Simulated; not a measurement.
**How SrCl2 (Fm-3m) expands on warming**

Aim: the lattice, expansion, heat capacity and bulk modulus of SrCl2 as it warms.

Method: DFT RPBE, scalar-relativistic, plane waves, PAW.

This is a report of a sequence of runs, with most program output left out.

## 1. The starting structure

Symmetry: Fm-3m, No. 225, cubic system. Conventional cell: a = 6.977 Å, b = 6.977 Å, c = 6.977 Å, α = 90.00°, β = 90.00°, γ = 90.00°. Nearest to Sr lie 8 Cl at 3.02 Å. Nearest to Cl lie 4 Sr at 3.02 Å. Farther neighbours and most contacts between anions are not listed.

Structure file:

```cif
data_structure
_symmetry_space_group_name_H-M 'Fm-3m'
_symmetry_Int_Tables_number 225
_cell_length_a 6.9767
_cell_length_b 6.9767
_cell_length_c 6.9767
_cell_angle_alpha 90.000
_cell_angle_beta 90.000
_cell_angle_gamma 90.000
_cell_volume 339.59
loop_
_atom_site_label
_atom_site_type_symbol
_atom_site_symmetry_multiplicity
_atom_site_Wyckoff_symbol
_atom_site_fract_x
_atom_site_fract_y
_atom_site_fract_z
_atom_site_occupancy
Sr1 Sr 4 a 0.00000 0.00000 0.00000 1
Cl1 Cl 8 c 0.25000 0.75000 0.75000 1
```

## 2. A first coarse run

Before spending time, one coarse run tells the gap and the pressure of the starting cell.

The input, input.yaml:

```yaml
crystal:
  lattice:
    - [0.0, 3.48835, 3.48835]
    - [3.48835, 0.0, 3.48835]
    - [3.48835, 3.48835, 0.0]
  atoms:
    - { symbol: Sr, position: [0.0, 0.0, 0.0] }
    - { symbol: Cl, position: [0.25, 0.25, 0.25] }
    - { symbol: Cl, position: [0.75, 0.75, 0.75] }
kpoints:
  mp_grid: { grid: [4, 4, 4] }
hamiltonian:
  xc: rpbe
scf:
  occupations: { method: gaussian, width: 0.1 }
output:
  forces: true
  stress: true
  eigenvalues: true
```

Launch:

```
> dft run input.yaml --threads 4 --pin off --max-ram 8192MiB --backend cpu --events-out ev --progress --plain --runs-dir out
```

Elapsed: 0.33 s, on 4 threads of Intel Xeon Platinum 8488C (Sapphire Rapids), shared host; peak memory 0.38 GiB.

A gap read on the k-mesh alone can miss the band edges.

Numbers from this step:

```yaml
pressure: 2.986 GPa
gap_on_the_k_mesh: 5.677 eV
volume_per_atom: 28.30 Å³
```

The start is under 3.0 GPa at this level and looks like an insulator or semiconductor on this mesh.

## 3. Finding the static equilibrium

Phonons are second derivatives about a minimum, so cell and atoms are relaxed first, inside the symmetry of the start.

input.yaml, the sections that differ from step 2:

```yaml
kpoints:
  mp_grid: { grid: [6, 6, 6] }
scf:
  occupations: { method: gaussian, width: 0.02 }
relax:
  adjacent_minimum: "off"
  f_tol: 0.005
  max_steps: 80
  cell: { stress_tol: 0.05 }
# crystal, hamiltonian, output: as in step 2
```

Wall time 1.5 s (4 threads); peak memory 0.42 GiB.

Step by step:

| step | energy less that of the first step (eV) | largest force component (eV/Å) | pressure (GPa) | volume (Å³) |
| --- | --- | --- | --- | --- |
| 1 | 0.0000 | 0.0000 | 2.99 | 84.90 |
| 2 | -0.0658 | 0.0000 | 0.22 | 91.89 |
| 3 | -0.0663 | 0.0000 | 0.03 | 92.51 |
| 4* | -0.0665 | 0.0000 | 0.03 | 92.51 |

Relaxation steps marked * repeat the geometry before them on a plane-wave basis chosen anew for their cell, so energy and pressure can jump there.

Forces are held to the 48 operations that the run works with; a distortion that breaks them can't arise in this run.

| conventional cell, symmetrised | before | after | change |
| --- | --- | --- | --- |
| a (Å) | 6.977 | 7.179 | +2.9 % |
| b (Å) | 6.977 | 7.179 | +2.9 % |
| c (Å) | 6.977 | 7.179 | +2.9 % |
| volume (Å³/atom) | 28.30 | 30.84 | +9.0 % |

Final coordinates:

```
Sr Cl
1.0
     0.00000    3.58960    3.58960
     3.58960    0.00000    3.58960
     3.58960    3.58960    0.00000
Sr Cl
1 2
Direct
  0.00000 0.00000 0.00000
  0.25000 0.25000 0.25000
  0.75000 0.75000 0.75000
```

Numbers from this step:

* pressure: 0.03436 GPa
* gap on the k-mesh: 5.337 eV
* volume per atom: 30.84 Å³

The relaxation ends with a pressure of 0.03 GPa.

## 4. A second relaxation

The relaxation is run once more from where the first one ended, as the script does after a large change of volume or of the gap, with mesh and occupations reviewed.

input.yaml, the sections that differ from step 3:

```yaml
crystal:
  lattice:
    - [0.0, 3.5896033301, 3.5896033301]
    - [3.5896033301, 0.0, 3.5896033301]
    - [3.5896033301, 3.5896033301, 0.0]
  atoms:
    - { symbol: Sr, position: [0.0, 0.0, 0.0] }
    - { symbol: Cl, position: [0.25, 0.25, 0.25] }
    - { symbol: Cl, position: [0.75, 0.75, 0.75] }
output:
  forces: true
  stress: true
  eigenvalues: true
  write_density: true
  write_potential: true
  elf: true
  volumetric_format: npy
# kpoints, hamiltonian, scf, relax: as in step 3
```

Elapsed: 0.86 s, on 4 threads; peak memory 0.42 GiB.

Little changed from the start: no atom moved by 0.005 Å and no cell edge by 0.1 %.

ELF in the ac plane of a cell with a along [110], b along [-110] and c along [001] of the cube at fractional y = 0.000, with atoms of Sr and Cl within 0.2 Å of it. It is the smooth field of the valence electrons, not physical close to the nuclei.

Ten even steps from '_' (0.00) to '@' (0.87), each cell a mean:
```
==%%@@==__..::::::..__==@@%%==**@@##..__..::::..__..##@@++
@@@@##..::++##%%##++::::##@@@@@@@@==..--########==..==%%@@
%%**::..++@@@@@@@@@@++..::**%%##==..--%%@@@@@@@@##--..==##
::..__--%%@@@@%%@@@@%%--__..::..__..**@@@@%%%%@@@@**..__::
____..**@@@@##==##@@@@++..________--%%@@@@++++@@@@%%--____
____..**@@@@##**%%@@@@**..________==%%@@@@****@@@@%%--____
____..++%%@@@@@@@@@@%%++..________--**@@@@@@@@@@@@**--____
______--**%%@@@@@@%%**--__________..==##%%@@@@%%##==..____
______..::==++++++==::______________..--==++++==--..______
______________..__________________________..______________
__________..::::::....________________..::::::::..________
______..==**##%%##**==::__________..--++########++--..____
____..==##@@@@@@@@@@##==..________::++%%@@@@@@@@%%++::____
____..++%%@@@@%%@@@@%%++..________--##@@@@%%%%@@@@##--____
____..**@@@@##==##@@@@**..________==%%@@%%++++%%@@%%--____
____..++@@@@%%**%%@@@@++__________::##@@@@****@@@@##::____
++--..::##@@@@@@@@@@##::..--++==::..++@@@@@@@@@@@@++....==
@@%%==..==%%@@@@@@%%--..==%%@@@@##::::**%%@@@@%%**..::##@@
##@@%%--..--++++++--..--%%@@##%%@@**..::==++++==....**@@%%
..##@@++______..______++@@##..==@@##::____..______::%%@@==
```
Columns run along a (10.2 Å), rows up along c (7.2 Å), edges of the conventional cell, whose origin can differ from the input's. Atoms in or near the plane, at fractional coordinates: Sr at (0.00, 0.00), Sr at (0.50, 0.00), Cl at (0.25, 0.25), Cl at (0.75, 0.25), Cl at (0.25, 0.75), Cl at (0.75, 0.75).

Electrostatic potential energy in the ac plane of a cell with a along [110], b along [-110] and c along [001] of the cube at fractional y = 0.000, with atoms of Sr and Cl within 0.2 Å of it. With pseudopotentials it is smooth inside the atoms' cores, unlike the true potential.

Values in eV, 11 rows by 16 columns, each cell a mean:
```
-63 -16   4   7   8   6  -6 -54 -63 -16   4   7   8   6  -6 -54
 -7   1   5 -10 -15   3   3  -5  -7   1   5 -10 -15   3   3  -5
  5   7   1 -39 -46  -8   7   6   5   7   1 -39 -46  -8   7   6
  8   9   5 -20 -26   1   8   8   8   9   5 -20 -26   1   8   8
  9   9   9   7   6   8   9   9   9   9   9   7   6   8   9   9
  9   9   9   9   9   9   9   9   9   9   9   9   9   9   9   9
  9   9   8   4   3   8   9   9   9   9   8   4   3   8   9   9
  8   8   3 -29 -36  -3   8   8   8   8   3 -29 -36  -3   8   8
  4   6   1 -36 -43  -6   6   4   4   6   1 -36 -43  -6   6   4
-18  -1   5  -2  -4   5   2 -14 -18  -1   5  -2  -4   5   2 -14
-70 -21   4   8   8   5  -9 -63 -70 -21   4   8   8   5  -9 -63
```
Columns run along a (10.2 Å; values clipped at the 3rd and 97th percentile), rows up along c (7.2 Å), edges of the conventional cell, whose origin can differ from the input's. Atoms in or near the plane, at fractional coordinates: Sr at (0.00, 0.00), Sr at (0.50, 0.00), Cl at (0.25, 0.25), Cl at (0.75, 0.25), Cl at (0.25, 0.75), Cl at (0.75, 0.75).

Valence density in the ac plane of a cell with a along [110], b along [-110] and c along [001] of the cube at fractional y = 0.000, with atoms of Sr and Cl within 0.2 Å of it. It is the smooth field of the valence electrons, not physical close to the nuclei.

Values in e/Å³, 11 rows by 16 columns, each cell a mean:
```
2.2 0.8 0.1 0.1 0.2 0.1 0.4 2.1 2.2 0.8 0.1 0.1 0.2 0.1 0.4 2.1
0.5 0.2 0.3 1.0 1.1 0.4 0.1 0.4 0.5 0.2 0.3 1.0 1.1 0.4 0.1 0.4
0.0 0.1 0.6 1.4 1.0 0.9 0.1 0.0 0.0 0.1 0.6 1.4 1.0 0.9 0.1 0.0
0.0 0.0 0.3 1.2 1.4 0.5 0.1 0.0 0.0 0.0 0.3 1.2 1.4 0.5 0.1 0.0
0.0 0.0 0.1 0.2 0.3 0.1 0.0 0.0 0.0 0.0 0.1 0.2 0.3 0.1 0.0 0.0
0.0 0.0 0.0 0.1 0.1 0.0 0.0 0.0 0.0 0.0 0.0 0.1 0.1 0.0 0.0 0.0
0.0 0.0 0.1 0.4 0.5 0.2 0.0 0.0 0.0 0.0 0.1 0.4 0.5 0.2 0.0 0.0
0.0 0.0 0.4 1.4 1.4 0.7 0.1 0.0 0.0 0.0 0.4 1.4 1.4 0.7 0.1 0.0
0.0 0.1 0.5 1.4 1.2 0.8 0.1 0.0 0.0 0.1 0.5 1.4 1.2 0.8 0.1 0.0
0.9 0.3 0.2 0.7 0.8 0.3 0.2 0.7 0.9 0.3 0.2 0.7 0.8 0.3 0.2 0.7
2.3 1.0 0.1 0.1 0.1 0.1 0.5 2.2 2.3 1.0 0.1 0.1 0.1 0.1 0.5 2.2
```
Columns run along a (10.2 Å), rows up along c (7.2 Å), edges of the conventional cell, whose origin can differ from the input's. Atoms in or near the plane, at fractional coordinates: Sr at (0.00, 0.00), Sr at (0.50, 0.00), Cl at (0.25, 0.25), Cl at (0.75, 0.25), Cl at (0.25, 0.75), Cl at (0.75, 0.75).

## 5. Tight relaxation

The relaxation is repeated with tighter thresholds on force and stress, since phonons are sensitive to what is left; a change of mesh or smearing in the input moves the cell too.

input.yaml, the sections that differ from step 4:

```yaml
scf:
  occupations: { method: fixed }
output:
  forces: true
  stress: true
  eigenvalues: true
relax:
  adjacent_minimum: "off"
  f_tol: 0.001
  max_steps: 60
  cell: { stress_tol: 0.01 }
# crystal, kpoints, hamiltonian: as in step 4
```

Run time: 1.1 s. Hardware: 4 threads; peak memory 0.42 GiB.

Little changed from the start: no atom moved by 0.005 Å and no cell edge by 0.1 %.

This step gave:

```
pressure          : 0.007216 GPa
gap on the k-mesh : 5.333 eV
volume per atom   : 30.86 Å³
```

The residual pressure is 0.0072 GPa, small enough for phonons.

## 6. Phonons on strained cells, q-mesh 1×1×1

Thermal expansion follows from how the free energy of the vibrations (and of the electrons in a metal) changes with strain, so the program makes strained cells, their phonons and a fit in one run.

The input, input.yaml:

```yaml
crystal:
  lattice:
    - [0.0, 3.5907492515, 3.5907492515]
    - [3.5907492515, 0.0, 3.5907492515]
    - [3.5907492515, 3.5907492515, 0.0]
  atoms:
    - { symbol: Sr, position: [0.0, 0.0, 0.0] }
    - { symbol: Cl, position: [0.25, 0.25, 0.25] }
    - { symbol: Cl, position: [0.75, 0.75, 0.75] }
kpoints:
  mp_grid: { grid: [6, 6, 6] }
hamiltonian:
  xc: rpbe
scf:
  occupations: { method: fixed }
output:
  eigenvalues: true
phonons:
  method: dfpt
  qmesh: [1, 1, 1]
  temperatures: { t_max: 800.0, t_step: 50 }
  thermal_expansion: {}
```

Run time: 48 s. Hardware: 4 threads; peak memory 0.68 GiB; 2.5 min of CPU time.

Numbers from this step:

```
pressure                                         : 0.007154 GPa
volume expansion coefficient at 298 K            : 159.3 1e-6/K
C_P at 298 K                                     : 27.66 J/mol-atom/K
entropy at 298 K                                 : 46.11 J/mol-atom/K
isothermal bulk modulus at 298 K                 : 21.86 GPa
Grüneisen parameter at 298 K                     : 2.761
volume at 298 K                                  : 32.19 Å³/atom
principal linear expansion coefficients at 298 K : 53.11, 53.11, 53.11 1e-6/K
```

Strained cells of the study; zero-point energy where phonons were solved; the pressures are stresses at a fixed cutoff and can carry an offset from the finite basis. Expansion cells, by row:

| cell | \|a\| (Å) | \|b\| (Å) | \|c\| (Å) | V (Å³/atom) | E - E_lowest (meV/atom) | pressure, compression positive (GPa) | gap (eV) | zero-point energy (meV/atom) |
| --- | --- | --- | --- | --- | --- | --- | --- | --- |
| 1 | 5.078 | 5.078 | 5.078 | 30.86 | 0 | 0.006 | 5.333 | - |
| 2 | 5.119 | 5.119 | 5.119 | 31.61 | 1.494 | -0.635 | 5.241 | - |
| 3 | 5.038 | 5.038 | 5.038 | 30.14 | 1.621 | 0.719 | 5.426 | - |
| 4 | 5.079 | 5.079 | 5.079 | 30.88 | 0 | -0.008 | 5.331 | 19.66 |
| 5 | 5.104 | 5.104 | 5.104 | 31.35 | 0.621 | -0.416 | 5.273 | 18.99 |
| 6 | 5.131 | 5.131 | 5.131 | 31.83 | 2.491 | -0.81 | 5.214 | 18.3 |
| 7 | 5.183 | 5.183 | 5.183 | 32.81 | 9.647 | -1.507 | 5.099 | 16.95 |
| 8 | 5.236 | 5.236 | 5.236 | 33.83 | 21.13 | -2.11 | 4.986 | 15.61 |
| 9 | 5.289 | 5.289 | 5.289 | 34.87 | 36.61 | -2.629 | 4.874 | 14.25 |
| 10 | 5.343 | 5.343 | 5.343 | 35.95 | 55.79 | -3.071 | 4.765 | 12.84 |
| 11 | 5.029 | 5.029 | 5.029 | 29.97 | 2.46 | 0.895 | 5.448 | - |
| 12 | 5.054 | 5.054 | 5.054 | 30.42 | 0.598 | 0.429 | 5.389 | - |
| 13 | 5.386 | 5.386 | 5.386 | 36.82 | 73.3 | -3.371 | 4.68 | - |
| 14 | 5.37 | 5.37 | 5.37 | 36.5 | 66.68 | -3.267 | 4.711 | 12.09 |

Quasi-harmonic; a, b, c are the run's own cell vectors. Expansion, by row:

| T (K) | a (Å) | b (Å) | c (Å) | alpha (deg) | beta (deg) | gamma (deg) | cell volume (Å³/cell) | alpha_a (1e-6/K) | alpha_b (1e-6/K) | alpha_c (1e-6/K) | alpha_V (1e-6/K) | C_P (J/mol-atom/K) | C_V (J/mol-atom/K) | S (J/mol-atom/K) | B_T (GPa) | B_S (GPa) | Grueneisen | extrapolation | fit error (1e-6/K) |
| --- | --- | --- | --- | --- | --- | --- | --- | --- | --- | --- | --- | --- | --- | --- | --- | --- | --- | --- | --- |
| 0 | 5.093 | 5.093 | 5.093 | 60 | 60 | 60 | 93.39 | 0 | 0 | 0 | 0 | 0 | 0 | 0 | 27.48 | 27.48 | - | 0 | 0 |
| 50 | 5.095 | 5.095 | 5.095 | 60 | 60 | 60 | 93.51 | 22.02 | 22.02 | 22.02 | 66.06 | 12.88 | 12.77 | 7.027 | 26.66 | 26.89 | 2.589 | 0 | 0.53 |
| 100 | 5.103 | 5.103 | 5.103 | 60 | 60 | 60 | 93.94 | 36.69 | 36.69 | 36.69 | 110.1 | 21.24 | 20.66 | 19.11 | 25.44 | 26.16 | 2.556 | 0 | 1.24 |
| 150 | 5.113 | 5.113 | 5.113 | 60 | 60 | 60 | 94.5 | 42.96 | 42.96 | 42.96 | 128.9 | 24.09 | 22.93 | 28.34 | 24.39 | 25.62 | 2.6 | 0 | 2.15 |
| 200 | 5.124 | 5.124 | 5.124 | 60 | 60 | 60 | 95.14 | 46.96 | 46.96 | 46.96 | 140.9 | 25.6 | 23.81 | 35.49 | 23.5 | 25.26 | 2.655 | 0 | 2.19 |
| 250 | 5.137 | 5.137 | 5.137 | 60 | 60 | 60 | 95.84 | 50.16 | 50.16 | 50.16 | 150.5 | 26.7 | 24.23 | 41.32 | 22.69 | 25 | 2.71 | 0 | 1.45 |
| 298.1 | 5.15 | 5.15 | 5.15 | 60 | 60 | 60 | 96.56 | 53.11 | 53.11 | 53.11 | 159.3 | 27.66 | 24.46 | 46.11 | 21.87 | 24.73 | 2.761 | 0 | 0.5 |
| 300 | 5.15 | 5.15 | 5.15 | 60 | 60 | 60 | 96.59 | 53.23 | 53.23 | 53.23 | 159.7 | 27.7 | 24.46 | 46.28 | 21.83 | 24.72 | 2.763 | 0 | 0.56 |
| 350 | 5.164 | 5.164 | 5.164 | 60 | 60 | 60 | 97.39 | 56.81 | 56.81 | 56.81 | 170.4 | 28.73 | 24.6 | 50.63 | 20.8 | 24.29 | 2.816 | 0 | 2.5 |
| 400 | 5.18 | 5.18 | 5.18 | 60 | 60 | 60 | 98.25 | 61.86 | 61.86 | 61.86 | 185.6 | 29.96 | 24.69 | 54.54 | 19.4 | 23.54 | 2.876 | 0 | 4.84 |
| 450 | 5.197 | 5.197 | 5.197 | 60 | 60 | 60 | 99.23 | 70.4 | 70.4 | 70.4 | 211.2 | 31.7 | 24.75 | 58.16 | 17.37 | 22.25 | 2.952 | 0 | 7.83 |
| 500 | 5.217 | 5.217 | 5.217 | 60 | 60 | 60 | 100.4 | 88.92 | 88.92 | 88.92 | 266.8 | 34.95 | 24.8 | 61.65 | 14.16 | 19.95 | 3.07 | 0 | 12.19 |
| 550 | 5.247 | 5.247 | 5.247 | 60 | 60 | 60 | 102.2 | 174.3 | 174.3 | 174.3 | 522.9 | 48.6 | 24.83 | 65.4 | 7.71 | 15.08 | 3.328 | 0 | 27.55 |

Expansion coefficient against temperature; values in 1e-6/K:

| temperature (K) | volume | principal 1 |
| --- | --- | --- |
| 0 | 0 | 0 |
| 50 | 66.1 | 22.0 |
| 100 | 110 | 36.7 |
| 150 | 129 | 43.0 |
| 200 | 141 | 47.0 |
| 250 | 150 | 50.2 |
| 298 | 159 | 53.1 |
| 300 | 160 | 53.2 |
| 350 | 170 | 56.8 |
| 400 | 186 | 61.9 |
| 450 | 211 | 70.4 |
| 500 | 267 | 88.9 |
| 550 | 523 | 174 |

At 298 K the volume expansion is 159 × 10⁻⁶/K and B_T is 21.9 GPa. The log warns that this q-mesh is too narrow, so the figure can be far off. The program raised the cutoff to 487.2 eV by itself: with no cutoff typed, the study takes about 1.16 times the default for its relaxations and scales it with the volume for the phonons.

(Continued in part 2 of 2.)

[Logs are printed without paths, hosts, clocks, repeated set-up lines and the standing remarks that a program may print on its own settings, such as how far it seeks lower states.]

[Hosts, paths, dates, database ids (printed as entryN), source tags and the programs' standing remarks are cut or masked in the printed files.]

[A step with changed settings may run another functional than the one named; its input shows which.]

[Pressures of single members of a volume series are the stress at the run's cutoff; with an incomplete basis they can lie off −dE/dV of the same runs, and they are not shown converged.]
